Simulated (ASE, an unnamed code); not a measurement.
# Molecular dynamics of CuH12C6N2O8 (P-1) (116 atoms), part 3 of 4

How do the atoms of CuH12C6N2O8 (P-1) (116 atoms) move, and what local order do they keep?

unnamed code; Kohn-Sham DFT, PBEsol, PAW (set soft_2), plane waves.

The cell: 4 Cu, 48 H, 24 C, 8 N and 32 O. The functional has no dispersion term. The main run has no spin polarisation.

So far. Step 3 (Dynamics started at 400 K): Over the second half of 57 fs the temperature averages 263 K with swings of 23 K r.m.s. The conserved energy stays within 0.13 meV/atom, peak to peak. From first frame to last H has the largest mean square displacement, 0.21 Å² at the end; the farthest move is 1.18 Å. The mean temperature of 263 K lies well off the 400 K of the input, so the thermostat hasn't yet brought the run to equilibrium. The run spans 0.06 ps, too short for its means to be equilibrium values.

## (5) Single point at the last frame

The last frame is solved once more, with the analyses that the dynamics left out.

Input file input.yaml:

```yaml
crystal:
  lattice:
    - [9.6408, 0.0, 0.0]
    - [3.40124, 12.63978, 0.0]
    - [0.2181, 0.3484, 8.6995]
  atoms:
    - { symbol: Cu, position: [0.9992, 0.00116, 0.99595] }
    - { symbol: H, position: [0.28493, 0.43291, 0.24026] }
    - { symbol: H, position: [0.2349, 0.06099, 0.79009] }
    - { symbol: H, position: [0.30478, 0.11539, 0.45784] }
    - { symbol: H, position: [0.19573, 0.40109, 0.5267] }
    - { symbol: H, position: [0.40532, 0.21633, 0.43393] }
    - { symbol: H, position: [0.13886, 0.28192, 0.5742] }
    - { symbol: H, position: [0.47399, 0.09455, 0.52707] }
    - { symbol: H, position: [0.02438, 0.38769, 0.48733] }
    - { symbol: H, position: [0.31021, 0.35414, 0.06889] }
    - { symbol: H, position: [0.20555, 0.15219, 0.93907] }
    - { symbol: H, position: [0.20139, 0.30781, 0.17421] }
    - { symbol: H, position: [0.32742, 0.18483, 0.8261] }
    - { symbol: C, position: [0.44545, 0.09821, 0.27816] }
    - { symbol: C, position: [0.05989, 0.4019, 0.72595] }
    - { symbol: C, position: [0.39924, 0.13522, 0.43352] }
    - { symbol: C, position: [0.10639, 0.36997, 0.57237] }
    - { symbol: C, position: [0.051, 0.14869, 0.19532] }
    - { symbol: C, position: [0.44913, 0.36305, 0.79187] }
    - { symbol: "N", position: [0.41127, 0.02581, 0.20986] }
    - { symbol: "N", position: [0.08301, 0.48193, 0.79819] }
    - { symbol: O, position: [0.33024, 0.47555, 0.31407] }
    - { symbol: O, position: [0.18052, 0.02313, 0.70855] }
    - { symbol: O, position: [0.09432, 0.22509, 0.24781] }
    - { symbol: O, position: [0.41567, 0.28666, 0.73343] }
    - { symbol: O, position: [0.07535, 0.12584, 0.05506] }
    - { symbol: O, position: [0.40841, 0.39421, 0.92762] }
    - { symbol: O, position: [0.22443, 0.37393, 0.14051] }
    - { symbol: O, position: [0.2964, 0.12268, 0.88008] }
    - { symbol: Cu, position: [0.99277, 0.50043, 0.00731] }
    - { symbol: H, position: [0.28092, 0.93012, 0.21391] }
    - { symbol: H, position: [0.19736, 0.58483, 0.78268] }
    - { symbol: H, position: [0.29016, 0.63943, 0.45803] }
    - { symbol: H, position: [0.23721, 0.86201, 0.55432] }
    - { symbol: H, position: [0.42796, 0.70932, 0.4729] }
    - { symbol: H, position: [0.12273, 0.77279, 0.55192] }
    - { symbol: H, position: [0.4732, 0.57376, 0.52663] }
    - { symbol: H, position: [0.06962, 0.90652, 0.46555] }
    - { symbol: H, position: [0.28623, 0.84912, 0.04388] }
    - { symbol: H, position: [0.21205, 0.66715, 0.95857] }
    - { symbol: H, position: [0.16798, 0.81666, 0.16276] }
    - { symbol: H, position: [0.32645, 0.68582, 0.82099] }
    - { symbol: C, position: [0.44724, 0.60602, 0.29812] }
    - { symbol: C, position: [0.06624, 0.8918, 0.71393] }
    - { symbol: C, position: [0.40755, 0.63245, 0.45617] }
    - { symbol: C, position: [0.1281, 0.85746, 0.56147] }
    - { symbol: C, position: [0.03114, 0.6472, 0.18742] }
    - { symbol: C, position: [0.45225, 0.84173, 0.80516] }
    - { symbol: "N", position: [0.40461, 0.53129, 0.2343] }
    - { symbol: "N", position: [0.10385, 0.96497, 0.78774] }
    - { symbol: O, position: [0.32109, 0.97783, 0.28334] }
    - { symbol: O, position: [0.16526, 0.53167, 0.71658] }
    - { symbol: O, position: [0.07486, 0.7198, 0.25705] }
    - { symbol: O, position: [0.41785, 0.76445, 0.74499] }
    - { symbol: O, position: [0.05396, 0.62212, 0.05026] }
    - { symbol: O, position: [0.41314, 0.87216, 0.94084] }
    - { symbol: O, position: [0.19845, 0.87605, 0.10731] }
    - { symbol: O, position: [0.28374, 0.63431, 0.88129] }
    - { symbol: Cu, position: [0.50465, 0.98971, 0.0056] }
    - { symbol: H, position: [0.77934, 0.43226, 0.21839] }
    - { symbol: H, position: [0.70356, 0.08143, 0.76898] }
    - { symbol: H, position: [0.83732, 0.09192, 0.49283] }
    - { symbol: H, position: [0.68277, 0.42497, 0.5164] }
    - { symbol: H, position: [0.92221, 0.19603, 0.46874] }
    - { symbol: H, position: [0.61948, 0.30949, 0.54507] }
    - { symbol: H, position: [0.0308, 0.07427, 0.50962] }
    - { symbol: H, position: [0.50174, 0.42294, 0.46618] }
    - { symbol: H, position: [0.79523, 0.34951, 0.03033] }
    - { symbol: H, position: [0.69735, 0.14073, 0.94183] }
    - { symbol: H, position: [0.67634, 0.30934, 0.15278] }
    - { symbol: H, position: [0.79849, 0.19408, 0.82661] }
    - { symbol: C, position: [0.95566, 0.09306, 0.28539] }
    - { symbol: C, position: [0.54411, 0.42001, 0.70698] }
    - { symbol: C, position: [0.93044, 0.11306, 0.45133] }
    - { symbol: C, position: [0.59275, 0.39307, 0.55037] }
    - { symbol: C, position: [0.55167, 0.14442, 0.18739] }
    - { symbol: C, position: [0.96092, 0.35459, 0.81581] }
    - { symbol: "N", position: [0.92083, 0.02169, 0.20548] }
    [... 32 atom lines left out ...]
    - { symbol: O, position: [0.56594, 0.74234, 0.23974] }
    - { symbol: O, position: [0.9445, 0.75527, 0.7549] }
    - { symbol: O, position: [0.58636, 0.60578, 0.07459] }
    - { symbol: O, position: [0.91767, 0.88172, 0.92805] }
    - { symbol: O, position: [0.71915, 0.87108, 0.11235] }
    - { symbol: O, position: [0.78905, 0.63519, 0.87944] }
kpoints:
  mp_grid: { grid: [2, 1, 2] }
hamiltonian:
  xc: pbesol
scf:
  occupations: { method: fermi_dirac, width: 0.025 }
output:
  forces: true
  stress: true
  populations: true
  dos:
    method: { smearing: { sigma: 0.1 } }
    de: 0.1
    projected: { site_lists: { C: [C], Cu: [Cu], H: [H], "N": ["N"], O: [O] } }
  eigenvalues: true
  write_density: true
  write_potential: true
  volumetric_format: npy
```

The run is started by

```console
> dft run input.yaml --threads 4 --pin off --max-ram 15872MiB --backend cpu --events-out ev --progress --plain --runs-dir out
```

Numbers of over 12 decimals in the logs are rounded to 6 here.

Log:

```text
[...]
Crystal: 116 atoms, lattice volume = 1060.100 Å³
Basis set: ecut = 420 eV, 20695 PW (Γ), exchange–correlation on 144×180×120 points (8 copies of the dense FFT grid, shifted against one another)
Bands: 342, of which v1, the nominal top of the filled ones, is band 226 counted from 1 (225 counted from 0)
Symmetry: 1 space group operations
[...]
k-points: 4
[...]
SCF iter   1: F=—  HF=-53984.644158 eV  |F-HF|=—  |Δ(HF+E_count)|=         —  Δρ=2.58e-2  dr2=8.05e0  ethr=1.77e-3  ⟨swp⟩=6.0  Hψ=5519  notcnv=0  defer=252
[...]
SCF iter  35: F=-53984.082239 eV  HF=-53984.082239 eV  |F-HF|=6.26e-8  |Δ(HF+E_count)|=   1.53e-8  Δρ=2.65e-6  dr2=7.52e-8  ethr=2.21e-11  ⟨swp⟩=18.2  Hψ=12550  notcnv=0
SCF 1 converged in 35 iterations: F = -53984.082239 eV  dr2 = 7.52e-8
[...]
SCF converged after 35 iterations
Free energy (F): -53984.082239 eV
[...]
Internal energy: -53983.965859 eV  (E = F + TS)
E sigma→0 (E₀):  -53984.024049 eV
Entropy (-TS):   -0.116380 eV (-1.003 meV/atom)
Fermi energy:    2.426077 eV
[...]
--- Forces (eV/Å), atoms counted from 1 ---
  atom   1  Cu     0.47021703    -0.05635410    -0.31544741
  atom   2  H     -0.21570360    -0.35850853    -0.21788246
  atom   3  H     -0.42332396    -0.07524770    -0.64618488
  atom   4  H     -2.94271976     0.03746558     0.76095428
  atom   5  H     -0.08714858    -0.04839950     0.29688295
  atom   6  H     -0.32595628     0.80763149     0.25639597
  atom   7  H      0.14726351     0.27033260    -0.00798229
  atom   8  H      0.07434223     0.09597191    -0.59903578
  atom   9  H     -1.05318252     0.47515791    -0.51086293
  atom  10  H     -0.47229027     0.36932039    -0.34543050
  atom  11  H      0.02290881    -0.08302397     0.51618897
  atom  12  H     -0.86046579    -0.58734175     0.48987750
  atom  13  H     -0.30704961    -0.69265520     0.39445767
  atom  14  C      2.06817510     1.55321426     1.05318265
[...]
atom 115  O     -0.77427784    -0.37661256     0.50459650
  atom 116  O      0.76203264     0.21296935    -0.36972040
  max |Σ_I F_I| component: 3.47e-5 eV/Å
--- Stress (GPa, compression-positive) ---
        0.111811      -2.000629      -0.082949
       -2.000630      -0.891030       0.023880
       -0.082949       0.023879       1.357106
  P = ⅓ Tr σ = 0.1926 GPa (1.926 kbar)
--- Band table (eV) ---
[...]
--- Löwdin populations: 116 sites ---
  site symbol       q [e]
     0     Cu     17.9874
     1      H      0.6185
     2      H      0.6293
[...]
115      O      6.6598
  spilling = 0.009852 (of n_electrons = 452.000000)
```

Run time: 70 s. Hardware: 4 threads of Intel Xeon Platinum 8375C at 2.90GHz (Ice Lake), shared host; peak memory 6.1 GiB.

Read from the output:

```yaml
free_energy: -53984.0822 eV
free_energy_per_atom: -465.3800 eV/atom
scf_cycles: 35
pressure: 0.1926 GPa
r_m_s_force_component: 0.8877 eV/Å
longest_force: 5.394 eV/Å
fermi_energy: 2.426 eV
levels_partly_filled_by_over_2_per_cent: 16
spilling_of_the_projection: 0.009852
```

Length of the force by element:

```csv
element,coordination,atoms,mean length of the force (eV/Å),spread,least,most
C,all,24,2.04,1.05,0.663,5.39
Cu,all,4,0.488,0.0816,0.386,0.569
H,all,48,0.857,0.543,0.112,3.04
N,all,8,1.85,0.649,0.959,2.79
O,all,32,1.31,0.604,0.408,3.10
```

Löwdin charges by element (they lack the spilled electrons, 0.038 e an atom on average):

```
element  coordination  atoms  mean charge (e)  spread    least    most
      C           all     24           0.0575   0.426   -0.513   0.546
     Cu           all      4             1.03  0.0249     1.01    1.07
      H           all     48            0.303  0.0797    0.203   0.397
      N           all      8          -0.0015  0.0068  -0.0107  0.0112
      O           all     32           -0.487   0.112   -0.692  -0.337
```

Density of states as counts of states in windows of 1 eV (from the Fermi level), total and the larger projections:

| from (eV) | to (eV) | total | O p | C p | H s | Cu d | N p | O s |
| --- | --- | --- | --- | --- | --- | --- | --- | --- |
| -18 | -17 | 13.4 | 0.5 | 1.6 | 0.6 | 0.0 | 2.3 | 2.8 |
| -17 | -16 | 2.6 | 0.1 | 0.3 | 0.1 | 0.0 | 0.4 | 0.6 |
| -16 | -14 | 0.0 | 0.0 | 0.0 | 0.0 | 0.0 | 0.0 | 0.0 |
| -14 | -13 | 16.0 | 0.5 | 3.4 | 3.4 | 0.0 | 0.1 | 0.6 |
| -13 | -12 | 0.0 | 0.0 | 0.0 | 0.0 | 0.0 | 0.0 | 0.0 |
| -12 | -11 | 15.4 | 3.7 | 4.7 | 1.6 | 0.0 | 0.7 | 1.6 |
| -11 | -10 | 0.6 | 0.2 | 0.2 | 0.1 | 0.0 | 0.0 | 0.1 |
| -10 | -9 | 19.6 | 10.9 | 1.2 | 3.3 | 0.1 | 1.8 | 1.0 |
| -9 | -8 | 27.5 | 10.4 | 4.9 | 3.0 | 0.5 | 4.8 | 1.2 |
| -8 | -7 | 27.6 | 11.1 | 6.9 | 1.9 | 0.5 | 3.9 | 1.7 |
| -7 | -6 | 29.3 | 13.5 | 8.4 | 2.1 | 0.4 | 2.1 | 2.0 |
| -6 | -5 | 41.7 | 19.3 | 11.5 | 3.9 | 0.8 | 3.3 | 1.7 |
| -5 | -4 | 36.8 | 12.7 | 12.1 | 6.2 | 1.3 | 2.6 | 0.8 |
| -4 | -3 | 26.5 | 15.7 | 3.0 | 0.8 | 4.2 | 1.4 | 0.4 |
| -3 | -2 | 47.4 | 28.5 | 2.7 | 0.5 | 12.3 | 1.9 | 0.3 |
| -2 | -1 | 41.7 | 21.7 | 4.7 | 0.8 | 11.7 | 2.0 | 0.1 |
| -1 | 0 | 9.3 | 2.4 | 0.1 | 0.0 | 5.5 | 0.6 | 0.1 |
| 0 | 1 | 4.5 | 1.3 | 0.1 | 0.0 | 2.0 | 0.6 | 0.1 |
| 1 | 2 | 5.9 | 1.6 | 2.1 | 0.2 | 0.0 | 1.7 | 0.0 |
| 2 | 3 | 10.1 | 2.9 | 3.7 | 0.3 | 0.1 | 2.9 | 0.0 |
| 3 | 4 | 0.1 | 0.0 | 0.0 | 0.0 | 0.0 | 0.0 | 0.0 |
| 4 | 5 | 6.8 | 0.7 | 1.5 | 1.8 | 0.0 | 0.3 | 0.6 |

Between -26 and -18 eV lie 64 more states.

The stored curve holds about 419 of the 452 electrons; the rest, give or take the few that broadening carries across the Fermi level, lie in deeper levels below its range.

The levels nearest the highest filled one (over half full), pooled over k-points and spins:

```
level less the highest filled one (eV)  occupation
                               -0.0242        1.52
                                -0.021        1.47
                               -0.0187        1.44
                                 -0.01        1.28
                               -0.0076        1.24
                                     0        1.09
                                0.0193       0.714
                                0.0202       0.698
                                0.0207       0.689
                                0.0237       0.637
                                 0.025       0.613
                                0.0253       0.609
```

Valence density in the ab plane at fractional z = 0.218, with atoms of H and C and N and O within 0.2 Å of it. It is the smooth field of the valence electrons, not physical close to the nuclei.

Values in e/Å³, 13 rows by 16 columns, each cell a mean:
```
0.2 0.0 0.1 0.2 1.2 1.5 0.8 0.5 0.1 0.0 0.0 0.1 0.7 1.7 1.3 0.7
0.0 0.0 0.2 0.3 0.3 0.2 0.1 0.0 0.0 0.0 0.1 0.3 0.4 0.3 0.2 0.1
0.3 0.3 0.2 0.2 0.1 0.0 0.0 0.2 1.0 1.2 0.3 0.2 0.1 0.0 0.0 0.1
1.8 3.5 0.9 0.1 0.0 0.0 0.1 0.4 2.6 4.0 0.9 0.1 0.0 0.0 0.1 0.3
1.7 1.3 0.4 0.1 0.0 0.1 0.4 1.0 1.6 1.1 0.3 0.0 0.0 0.1 0.4 1.1
0.7 0.3 0.1 0.0 0.1 0.8 2.1 1.2 0.5 0.2 0.1 0.0 0.1 1.0 2.3 1.4
0.2 0.0 0.0 0.1 0.4 0.8 1.8 1.2 0.2 0.0 0.0 0.1 0.7 1.5 2.1 1.1
0.0 0.0 0.2 0.6 0.7 0.4 0.1 0.1 0.0 0.0 0.1 0.3 0.8 0.7 0.3 0.1
0.0 0.1 0.2 0.8 0.6 0.1 0.0 0.0 0.0 0.1 0.2 0.3 0.2 0.1 0.0 0.0
0.8 2.7 1.1 0.2 0.1 0.0 0.0 0.1 0.6 2.1 1.0 0.2 0.0 0.0 0.0 0.1
1.4 2.9 1.5 0.2 0.0 0.1 0.2 0.4 1.3 3.4 2.1 0.2 0.0 0.0 0.1 0.4
1.3 0.9 0.3 0.1 0.1 0.3 1.0 1.3 1.3 0.9 0.3 0.1 0.0 0.2 0.8 1.1
0.5 0.1 0.0 0.1 0.5 1.3 3.0 2.1 0.4 0.1 0.0 0.0 0.2 0.8 2.7 2.4
```
Columns run along a (9.6 Å), rows up along b (13.1 Å). Atoms in or near the plane, at fractional coordinates: H at (0.28, 0.43), C at (0.05, 0.15), N at (0.41, 0.03), H at (0.28, 0.93), N at (0.40, 0.53), H at (0.78, 0.43), N at (0.92, 0.02), H at (0.79, 0.92), C at (0.53, 0.66), N at (0.90, 0.53), O at (0.57, 0.74).

Electrostatic potential energy in the ab plane at fractional z = 0.218, with atoms of H and C and N and O within 0.2 Å of it. With pseudopotentials it is smooth inside the atoms' cores, unlike the true potential.

Values in eV, 13 rows by 16 columns, each cell a mean:
```
  5   7   7   3 -22 -17  -5  -1   6   7   7   5  -8 -19 -12  -5
  7   6   5   4  -1   2   6   7   8   7   6   4  -2  -1   6   7
  6   4   1   2   6   7   7   7  -4  -5   2   2   6   7   8   8
-17 -31  -1   7   7   7   6   0 -28 -35  -2   6   7   7   6   3
-42 -23   3   7   7   6   0 -12 -40 -26   3   7   7   5  -1 -13
 -4   0   5   7   6  -7 -29 -15   0   2   6   7   5 -11 -31 -19
  5   6   7   5   0  -6 -24 -14   5   7   7   5  -3 -17 -30 -13
  7   7   6   0 -14  -3   5   6   7   7   7   3 -19  -6   4   6
  8   7   3  -6   2   6   7   7   8   7   4   4   6   7   8   8
 -1 -20  -5   2   5   6   7   7   1 -15  -4   5   7   7   7   7
-27 -37 -10   7   7   6   4  -1 -23 -39 -16   7   8   7   5   0
-20 -22   1   7   7   3 -11 -21 -21 -23   1   7   7   5  -4 -16
  0   5   6   6   2 -15 -45 -30   1   5   6   7   6  -5 -42 -34
```
Columns run along a (9.6 Å; values clipped at the 3rd and 97th percentile), rows up along b (13.1 Å). Atoms in or near the plane, at fractional coordinates: H at (0.28, 0.43), C at (0.05, 0.15), N at (0.41, 0.03), H at (0.28, 0.93), N at (0.40, 0.53), H at (0.78, 0.43), N at (0.92, 0.02), H at (0.79, 0.92), C at (0.53, 0.66), N at (0.90, 0.53), O at (0.57, 0.74).

Mean Löwdin charges: C +0.06, Cu +1.03, H +0.30, N -0.00, O -0.49 e (they miss 0.99 % of the electrons, so they add up to more than the cell's charge). Within 0.4 eV of the Fermi level the largest share is Cu d (46 % of the projected weight).

Local excerpt of 9 atoms (numbers count through the whole input) about C47, which bears the longest force; x, y, z are measured from there.

```
atom      x      y      z  distance (Å)  Löwdin charge (e)     Fx     Fy  Fz (eV/Å)
 C47   0.00   0.00   0.00          0.00               0.53   2.01   3.60       3.48
 O55   0.10  -0.36  -1.19          1.25              -0.46   0.84   0.01      -1.08
 O53   0.68   0.94   0.61          1.31              -0.48  -0.84  -1.90      -2.30
C101  -0.99  -0.63   0.87          1.46               0.15  -0.29  -0.13      -0.58
N107  -1.67  -1.48   0.18          2.24              -0.01  -0.72  -1.72       0.90
C103  -1.27  -0.15   2.20          2.54              -0.51  -0.91   1.12       0.38
Cu30  -0.91  -1.92  -1.57          2.64               1.07   0.01   0.14      -0.41
 H40   1.76   0.17  -1.99          2.66               0.39  -0.03   0.08      -0.10
 H93  -1.25   0.97   2.18          2.69               0.23  -0.05  -0.35      -0.12
```

## (6) Another try, on a changed input

The input is spoilt on purpose; the run shows how that looks.

This step: Kohn-Sham DFT, PBEsol, PAW (set soft_2), localised support functions (medium) (unnamed code).

input.yaml, the sections that differ from step 5:

```yaml
scf:
  occupations: { method: fermi_dirac, width: 0.025 }
  eigensolver: { kind: { support_functions: { accuracy: medium, radius: 2.0 } } }
  max_iter: 100
output:
  forces: true
# crystal, kpoints, hamiltonian: as in step 5
```

Log:

```text
Warning: scf.eigensolver.kind.support_functions: disabling space-group detection — the functions' gradient is summed over unrotated k-points, so no spatial operation reduces the k-mesh or symmetrises the density; time reversal is kept, so that k and −k are solved as one point where they differ and the mesh holds both, and exact exchange and, on two spinor components, a DFT+U term hold to it where the run has them: [...]
Warning: basis.ecutwfc = 464 eV, auto-derived: no grid that the accuracy of the support functions lays serves the files at the lower one that their records recommend; a deck with other species or settings can derive another value
settings of this run that can trade accuracy for cost: scf.eigensolver.kind.support_functions [...]
Engine: dft, x86_64-unknown-linux-gnu
Pseudopotentials: kind: paw
Pseudopotential: Cu, paw, valence charge 19, recommended cutoff 420 eV (normal), Cu.paw
Pseudopotential: H, paw, valence charge 1, recommended cutoff 420 eV (normal), H.paw
Pseudopotential: C, paw, valence charge 4, recommended cutoff 420 eV (normal), C.paw
Pseudopotential: N, paw, valence charge 5, recommended cutoff 420 eV (normal), N.paw
Pseudopotential: O, paw, valence charge 6, recommended cutoff 420 eV (normal), O.paw
[... 3 lines on functional and potentials left out ...]
Error: SCF: the radius of support functions is under 3.17 Å, the least for these sites at the functions' level (scf.eigensolver.kind.support_functions.accuracy). Use scf.eigensolver.kind: auto, or type scf.eigensolver.kind.support_functions.radius at least as long, [...]
```

Elapsed: 7 s, on 4 threads; peak memory 0.37 GiB.

The program refuses radii under 3.17 Å for these atoms at this level.

[end of part 3 of 4]

[Logs are printed without paths, hosts, clocks, repeated set-up lines and the standing remarks that a program may print on its own settings, such as how far it seeks lower states.]

[Hosts, paths, dates, database ids (printed as entryN), source tags and the programs' standing remarks are cut or masked in the printed files.]
